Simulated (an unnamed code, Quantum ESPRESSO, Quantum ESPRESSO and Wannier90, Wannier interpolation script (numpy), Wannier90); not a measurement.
## NbW: intrinsic spin Hall effect

How well does NbW turn a charge current into a spin current?

Main program and level: Quantum ESPRESSO and Wannier90; PBE, plane waves, spinors with spin–orbit coupling; Wannier interpolation.

### 1. Starting point

It takes space group Cmmm (No. 65, orthorhombic). Conventional cell: a = 3.235 Å, b = 4.547 Å, c = 4.598 Å, α = 90.00°, β = 90.00°, γ = 90.00°. Nb has 4 Nb at 2.79 Å and 4 W at 2.81 Å nearest. Nearest to W lie 4 W at 2.79 Å and 4 Nb at 2.81 Å. Farther neighbours are not listed.

The cell is taken from the Materials Project. The cell comes from a database of computed structures and need not be a phase that has been made.

### 2. Self-consistent run

A spin Hall current needs spin–orbit coupling here, so the states are spinors from the start. The run fixes the density and the energy scale for the windows of the Wannier step.

scf.in reads:

```
&control
  calculation = 'scf', prefix = 'w', outdir = './tmp', pseudo_dir = './pseudo'
/
&system
  ibrav = 0, nat = 2, ntyp = 2
  ecutwfc = 70
  occupations = 'smearing', smearing = 'fd', degauss = 0.003675
  nbnd = 55
  noncolin = .true., lspinorb = .true.
/
&electrons
  conv_thr = 1e-09, mixing_beta = 0.4, mixing_mode = 'plain', electron_maxstep = 100
/
CELL_PARAMETERS angstrom
 1.61742925 -2.27362686 0.00000000
 1.61742925 2.27362686 0.00000000
 0.00000000 0.00000000 4.59849466
ATOMIC_SPECIES
 Nb 1.0 Nb.upf
 W 1.0 W.upf
ATOMIC_POSITIONS crystal
 Nb 0.00000000 0.00000000 0.00000000
 W 0.50000000 0.50000000 0.50000000
K_POINTS automatic
 8 8 5 0 0 0
```

Started as:

```console
> OMP_NUM_THREADS=1 mpirun -n 2 pw.x -nk 2 -in scf.in > scf.out
```

Log:

```text
[excerpt: banner, timings and solver notes left out]
Program PWSCF v.7.5 starts
     bravais-lattice index     =            0
     lattice parameter (alat)  =       5.2728  a.u.
     unit-cell volume          =     228.2374 (a.u.)^3
     number of atoms/cell      =            2
     number of atomic types    =            2
     number of electrons       =        27.00
     number of Kohn-Sham states=           55
     kinetic-energy cutoff     =      70.0000  Ry
     charge density cutoff     =     280.0000  Ry
     scf convergence threshold =      1.0E-09
     mixing beta               =       0.4000
     number of iterations used =            8  plain     mixing
     Exchange-correlation= PBE
                           (   1   4   3   4   0   0   0)
     Non magnetic calculation with spin-orbit
     celldm(1)=   5.272795  celldm(2)=   0.000000  celldm(3)=   0.000000
     celldm(4)=   0.000000  celldm(5)=   0.000000  celldm(6)=   0.000000
     crystal axes: (cart. coord. in units of alat)
               a(1) = (   0.579673  -0.814849   0.000000 )
               a(2) = (   0.579673   0.814849   0.000000 )
               a(3) = (   0.000000   0.000000   1.648062 )
     reciprocal axes: (cart. coord. in units 2 pi/alat)
               b(1) = (  0.862555 -0.613611  0.000000 )
               b(2) = (  0.862555  0.613611 -0.000000 )
               b(3) = ( -0.000000  0.000000  0.606773 )
     PseudoPot. # 1 for Nb read from file:
     ./pseudo/Nb.upf
     Pseudo is Norm-conserving + core correction, Zval = 13.0
     Generated using ONCVPSP code by D. R. Hamann
     PseudoPot. # 2 for W  read from file:
     ./pseudo/W.upf
     Pseudo is Norm-conserving + core correction, Zval = 14.0
     Generated using ONCVPSP code by D. R. Hamann
     atomic species   valence    mass     pseudopotential
     Nb               13.00     1.00000     Nb( 1.00)
     W                14.00     1.00000     W ( 1.00)
      8 Sym. Ops., with inversion, found
   Cartesian axes
     site n.     atom                  positions (alat units)
         1        Nb     tau(   1) = (   0.0000000   0.0000000   0.0000000  )
         2        W      tau(   2) = (   0.5796732   0.0000000   0.8240312  )
     number of k points=    63  Fermi-Dirac smearing, width (Ry)=  0.0037
                       cart. coord. in units 2pi/alat
        k(    1) = (   0.0000000   0.0000000   0.0000000), wk =   0.0031250
        k(    2) = (   0.0000000   0.0000000   0.1213546), wk =   0.0062500
[... cut ...]
   -15.0709 -15.0709 -12.0657 -12.0657 -10.1861 -10.1861  -9.6581  -9.6581
    15.1184  15.1184  15.4087  15.4087  15.4915  15.4915  17.5908  17.5908
    21.6140  21.6140  22.8208  22.8208  23.6547  23.6547  25.3521  25.3521
    25.4230  25.4230  25.8439  25.8439  26.5635  26.5635  27.7680  27.7680
    29.2578  29.2578  29.3847  29.3847  31.5180  31.5180  31.7214  31.7214
    36.8401  36.8401  37.9043  37.9043  41.5078  41.5078  41.9629
          k =-0.8626 0.0000 0.1214 (  2256 PWs)   bands (ev):
   -53.3251 -53.3251 -34.0989 -34.0989 -24.9091 -24.9091 -15.4438 -15.4438
   -15.0627 -15.0627 -12.0759 -12.0759 -10.1894 -10.1894  -9.6749  -9.6749
    15.4215  15.4215  15.7231  15.7231  15.8167  15.8167  18.0265  18.0265
    20.1590  20.1590  22.0150  22.0150  23.6385  23.6385  24.0714  24.0714
    25.0814  25.0814  25.6662  25.6662  26.4882  26.4882  28.6145  28.6145
    29.5652  29.5652  30.6180  30.6180  31.6332  31.6332  33.1197  33.1197
    36.2995  36.2995  39.0358  39.0358  40.8326  40.8326  41.3126
          k =-0.8626 0.0000 0.2427 (  2266 PWs)   bands (ev):
   -53.3251 -53.3251 -34.0996 -34.0996 -24.9077 -24.9077 -15.4360 -15.4360
   -15.0492 -15.0492 -12.0929 -12.0929 -10.1947 -10.1947  -9.7026  -9.7026
    15.9760  15.9760  16.4566  16.4566  16.7515  16.7515  18.2743  18.2743
    19.2663  19.2663  20.8294  20.8294  21.3366  21.3366  22.0057  22.0057
    25.7473  25.7473  26.3351  26.3351  26.8042  26.8042  28.5522  28.5522
    30.0024  30.0024  31.6576  31.6576  32.7947  32.7947  34.9609  34.9609
    36.0782  36.0782  38.8788  38.8788  40.0227  40.0227  40.2349
     the Fermi energy is    19.8398 ev
!    total energy              =    -276.57996821 Ry
     estimated scf accuracy    <          1.5E-10 Ry
     smearing contrib. (-TS)   =      -0.00074701 Ry
     internal energy E=F+TS    =    -276.57922119 Ry
     The total energy is F=E-TS. E is the sum of the following terms:
     one-electron contribution =     -31.25196925 Ry
     hartree contribution      =      31.24432748 Ry
     xc contribution           =     -59.39561394 Ry
     ewald contribution        =    -217.17596548 Ry
     convergence has been achieved in   9 iterations
     XML data file, charge density, pseudopotentials, collected wavefunctions
     Called by init_run:
     Called by electrons:
     Called by c_bands:
     Called by *egterg:
     Called by h_psi:
                                        0.00s GPU  (    1406 calls)
     General routines
     Parallel routines
=------------------------------------------------------------------------------=
   JOB DONE.
=------------------------------------------------------------------------------=
=------------------------------------------------------------------------------=
   JOB DONE.
=------------------------------------------------------------------------------=
```

Wall time 2.1 min (2 MPI ranks of Arm Neoverse V1, shared host).

This step gave:

- Fermi energy: 19.84 eV

The run, held to time reversal, converged; its Fermi energy lies at 19.84 eV on this program's zero.

### 3. Reference path

A path that lies mostly off the mesh serves as the test of the interpolation.

bands.in reads:

```
&control
  calculation = 'bands', prefix = 'w', outdir = './tmp', pseudo_dir = './pseudo', verbosity = 'low'
/
&system
  ibrav = 0, nat = 2, ntyp = 2
  ecutwfc = 70
  occupations = 'smearing', smearing = 'fd', degauss = 0.003675
  nbnd = 55
  noncolin = .true., lspinorb = .true.
/
&electrons
  conv_thr = 1e-09, mixing_beta = 0.4, mixing_mode = 'plain', electron_maxstep = 100, diago_full_acc = .true.
/
CELL_PARAMETERS angstrom
 1.61742925 -2.27362686 0.00000000
 1.61742925 2.27362686 0.00000000
 0.00000000 0.00000000 4.59849466
ATOMIC_SPECIES
 Nb 1.0 Nb.upf
 W 1.0 W.upf
ATOMIC_POSITIONS crystal
 Nb 0.00000000 0.00000000 0.00000000
 W 0.50000000 0.50000000 0.50000000
K_POINTS crystal_b
6
 0.00000000 0.00000000 0.00000000 10
 -0.50000000 0.50000000 0.00000000 10
 -0.37651797 0.62348203 0.00000000 10
 0.37651797 0.37651797 0.00000000 10
 0.00000000 0.00000000 0.00000000 10
 0.00000000 0.00000000 0.50000000 10
```

Started as:

```console
> OMP_NUM_THREADS=1 mpirun -n 2 pw.x -nk 2 -in bands.in > bands.out
```

Log:

```text
[excerpt: banner, timings and solver notes left out]
[banner, memory and clock lines left out]
     bravais-lattice index     =            0
     lattice parameter (alat)  =       5.2728  a.u.
     unit-cell volume          =     228.2374 (a.u.)^3
     number of atoms/cell      =            2
     number of atomic types    =            2
     number of electrons       =        27.00
     number of Kohn-Sham states=           55
     kinetic-energy cutoff     =      70.0000  Ry
     charge density cutoff     =     280.0000  Ry
     Exchange-correlation= PBE
[...]
-53.4193 -53.4193 -34.3796 -34.3796 -24.6690 -24.6690 -14.9731 -14.9731
   -14.5832 -14.5832 -11.5832 -11.5832  -9.6049  -9.6049  -9.1101  -9.1101
    13.7119  13.7119  15.5305  15.5305  18.0711  18.0711  18.8380  18.8380
    18.9099  18.9099  19.3661  19.3661  21.9516  21.9516  22.1720  22.1720
    22.6458  22.6458  22.7836  22.7836  22.9520  22.9520  23.5007  23.5007
    34.6652  34.6652  34.7635  34.7635  36.1835  36.1835  36.3708  36.3708
    38.5427  38.5427  38.8365  38.8365  41.3130  41.3130  41.5950
     XML data file, pseudopotentials, collected wavefunctions
                                        0.00s GPU  (    1555 calls)
                                        0.00s GPU  (    1555 calls)
```

Wall time 98 s (2 MPI ranks).

### 4. States on the Wannier mesh

This interface needs every point of a uniform mesh, without symmetry, and many empty states for the outer window.

nscf.in reads:

```
&control
  calculation = 'nscf', prefix = 'w', outdir = './tmp', pseudo_dir = './pseudo', verbosity = 'low'
/
&system
  ibrav = 0, nat = 2, ntyp = 2
  ecutwfc = 70
  occupations = 'smearing', smearing = 'fd', degauss = 0.003675
  nbnd = 90
  noncolin = .true., lspinorb = .true.
  nosym = .true., noinv = .true.
/
&electrons
  conv_thr = 1e-09, mixing_beta = 0.4, mixing_mode = 'plain', electron_maxstep = 100, diago_full_acc = .true.
/
CELL_PARAMETERS angstrom
 1.61742925 -2.27362686 0.00000000
 1.61742925 2.27362686 0.00000000
 0.00000000 0.00000000 4.59849466
ATOMIC_SPECIES
 Nb 1.0 Nb.upf
 W 1.0 W.upf
ATOMIC_POSITIONS crystal
 Nb 0.00000000 0.00000000 0.00000000
 W 0.50000000 0.50000000 0.50000000
K_POINTS crystal
75
 0.0000000000 0.0000000000 0.0000000000 0.01333333
 0.0000000000 0.0000000000 0.3333333333 0.01333333
 0.0000000000 0.0000000000 0.6666666667 0.01333333
 ... (the rest of the uniform mesh)
```

Started as:

```console
> OMP_NUM_THREADS=1 mpirun -n 2 pw.x -nk 2 -in nscf.in > nscf.out
```

Log:

```text
[excerpt: banner, timings and solver notes left out]
[banner, memory and clock lines left out]
     bravais-lattice index     =            0
     lattice parameter (alat)  =       5.2728  a.u.
     unit-cell volume          =     228.2374 (a.u.)^3
     number of atoms/cell      =            2
     number of atomic types    =            2
     number of electrons       =        27.00
     number of Kohn-Sham states=           90
     kinetic-energy cutoff     =      70.0000  Ry
     charge density cutoff     =     280.0000  Ry
[...]
42.9171  42.9171  44.5873  44.5873  46.9542  46.9542  47.4245  47.4245
    48.0438  48.0438  48.6079  48.6079  49.6262  49.6262  51.5444  51.5444
    52.6103  52.6103  53.3675  53.3675  53.8196  53.8196  54.2170  54.2170
    58.3594  58.3594  58.7373  58.7373  59.9804  59.9804  60.6182  60.6182
    61.8112  61.8112
     the Fermi energy is    19.8041 ev
     (compare with:    19.8398 eV, computed in scf)
     XML data file, pseudopotentials, collected wavefunctions
                                        0.00s GPU  (    2199 calls)
                                        0.00s GPU  (    2199 calls)
```

Run time: 5.2 min. Hardware: 2 MPI ranks; 10 min of CPU time.

### 5. Overlaps, projections and spin matrices

Overlaps between neighbouring points give spreads and the position operator; the spin matrices serve the spin current.

pw2wan.in reads:

```
&inputpp
  outdir = './tmp', prefix = 'w', seedname = 'w'
  write_mmn = .true., write_amn = .true., write_spn = .true., spn_formatted = .true.
/
```

Started as:

```console
> OMP_NUM_THREADS=1 mpirun -n 2 pw2wannier90.x -in pw2wan.in > pw2wannier90.out
```

Log:

```text
[excerpt: banner, timings and solver notes left out]
[banner, memory and clock lines left out]
     Reading nscf_save data
     ./tmp/w.save/
     IMPORTANT: XC functional enforced from input :
     Exchange-correlation= PBE
                           (   1   4   3   4   0   0   0)
     Any further DFT definition will be discarded
     Please, verify this is what you really want
     Reading collected, re-writing distributed wavefunctions
      Spin CASE ( non-collinear )
  Wannier mode is: standalone
  -----------------
  *** Reading nnkp
  -----------------
[...]
0.000000    0.000000    0.000000  1  1  1    1.000000
[... cut ...]
  *** Compute  A projections
  Number of local k points =       75
  AMN calculated
  ---------------
  *** Compute  M
  ---------------
  Number of local k points =       75
  MMN calculated
  ------------------
  *** Compute  Spin
  ------------------
  Number of local k points =       75
  SPIN calculated
  *** Orbital terms are not computed
  *** SHC terms are not computed
  ----------------
  *** Write bands
  ----------------
  *** Plot info is not printed
  *** Parity info is not printed
  ------------
  *** Stop pp
  ------------
     Internal routines:
     Internal routines:
```

It took 53 s on 2 MPI ranks; 1.8 min of CPU time.

### 6. Wannier90

Wannier90 first disentangles the subspace, then fixes the gauge.

w.win reads:

```
num_wann = 36
num_bands = 74
exclude_bands = 1-16
dis_win_max = 60.29
dis_froz_max = 22.84
dis_num_iter = 200
dis_conv_tol = 1e-7
dis_mix_ratio = 0.8
num_iter = 200
conv_tol = 1e-6
conv_window = 4
num_print_cycles = 50
guiding_centres = true
spinors = true
spn_formatted = true
write_u_matrices = true
begin projections
f=0.000000,0.000000,0.000000:s;p;d
f=0.500000,0.500000,0.500000:s;p;d
end projections
begin unit_cell_cart
ang
 1.61742925 -2.27362686 0.00000000
 1.61742925 2.27362686 0.00000000
 0.00000000 0.00000000 4.59849466
end unit_cell_cart
begin atoms_frac
Nb 0.00000000 0.00000000 0.00000000
W 0.50000000 0.50000000 0.50000000
end atoms_frac
mp_grid = 5 5 3
begin kpoints
 0.0000000000 0.0000000000 0.0000000000
 0.0000000000 0.0000000000 0.3333333333
 0.0000000000 0.0000000000 0.6666666667
 ... (the rest of the uniform mesh)
end kpoints
```

Started as:

```console
> OMP_NUM_THREADS=1 mpirun -n 2 wannier90.x w > wannier90.out
```

Log:

```text
[excerpt: banners, tables of k-points and intermediate centres left out]
                                    SYSTEM
                                    ------
                              Lattice Vectors (Ang)
                    a_1     1.617429  -2.273627   0.000000
                    a_2     1.617429   2.273627   0.000000
                    a_3     0.000000   0.000000   4.598495
                   Unit Cell Volume:      33.82129  (Ang^3)
                        Reciprocal-Space Vectors (Ang^-1)
                    b_1     1.942337  -1.381754   0.000000
                    b_2     1.942337   1.381754  -0.000000
                    b_3    -0.000000   0.000000   1.366357
 *----------------------------------------------------------------------------*
 |   Site       Fractional Coordinate          Cartesian Coordinate (Ang)     |
 +----------------------------------------------------------------------------+
 | nb   1   0.00000   0.00000   0.00000   |    0.00000   0.00000   0.00000    |
 | w    1   0.50000   0.50000   0.50000   |    1.61743   0.00000   2.29925    |
 *----------------------------------------------------------------------------*
                                ------------
                                K-POINT GRID
[... cut ...]
  WF centre and spread   18  (  0.000012, -0.000003,  0.000021 )     0.96923019
  WF centre and spread   19  (  0.769035,  0.000517,  2.280739 )     1.17356317
  WF centre and spread   20  (  0.851596,  0.000189,  2.478502 )     1.15880985
  WF centre and spread   21  (  1.590978, -0.057736,  3.080404 )     1.24092663
  WF centre and spread   22  (  1.234053, -0.027584,  1.718987 )     1.20683993
  WF centre and spread   23  (  2.468275, -0.000066,  2.315119 )     1.17440295
  WF centre and spread   24  (  2.350775,  0.001682,  2.551006 )     1.16662972
  WF centre and spread   25  (  1.617453,  0.754032,  2.338272 )     1.24417864
  WF centre and spread   26  (  1.615897,  0.761155,  2.273562 )     1.24029056
  WF centre and spread   27  (  1.631563,  0.052193,  1.526829 )     1.24085094
  WF centre and spread   28  (  1.580783,  0.046232,  2.974634 )     1.20539143
  WF centre and spread   29  (  1.627259,  0.000091,  2.301305 )     1.16295885
  WF centre and spread   30  (  2.069899, -0.010279,  1.761381 )     1.20416940
  WF centre and spread   31  (  1.617340,  0.001597,  2.329226 )     1.09373260
  WF centre and spread   32  (  1.617561, -0.010356,  2.272087 )     1.09338209
  WF centre and spread   33  (  1.617701, -0.750156,  2.222205 )     1.24377109
  WF centre and spread   34  (  1.618261, -0.762575,  2.362155 )     1.24053120
  WF centre and spread   35  (  1.617317, -0.000138,  2.299240 )     0.99001864
  WF centre and spread   36  (  1.617607,  0.001206,  2.299220 )     0.98968610
  Sum of centres and spreads ( 29.114012, -0.000045, 41.384652 )    40.35074581
         Spreads (Ang^2)       Omega I      =    34.013790785
        ================       Omega D      =     0.010113351
                               Omega OD     =     6.326841698
    Final Spread (Ang^2)       Omega Total  =    40.350745833
 Writing checkpoint file w.chk... done
 *---------------------------------------------------------------------------*
 |                               PLOTTING                                    |
 *---------------------------------------------------------------------------*
 *===========================================================================*
 *===========================================================================*
 All done: wannier90 exiting
```

Hardware: 2 MPI ranks.

Wannier90's subspace iteration was stopped at its cap, which is common practice; the check of the interpolation is the first test of the model.

Numbers from this step:

```yaml
gauge_invariant_spread: 34.01 Å²
diagonal_spread: 0.01011 Å²
off_diagonal_spread: 6.327 Å²
total_spread: 40.35 Å²
```

(Continued in part 2 of 3.)

[Logs and program files are shortened in this print: banners, set-up blocks, solver, clock and traceback lines can be left out without a mark of their own.]

[Logs are printed without paths, hosts, clocks, repeated set-up lines and the standing remarks that a program may print on its own settings, such as how far it seeks lower states.]

[Hosts, paths, dates, database ids (printed as entryN), source tags and the programs' standing remarks are cut or masked in the printed files.]

[Where a cell is said to come from a database of computed structures, the database is the Materials Project.]

[Lattice constants of own cells that a recipe calls measured were typed without a cited source.]
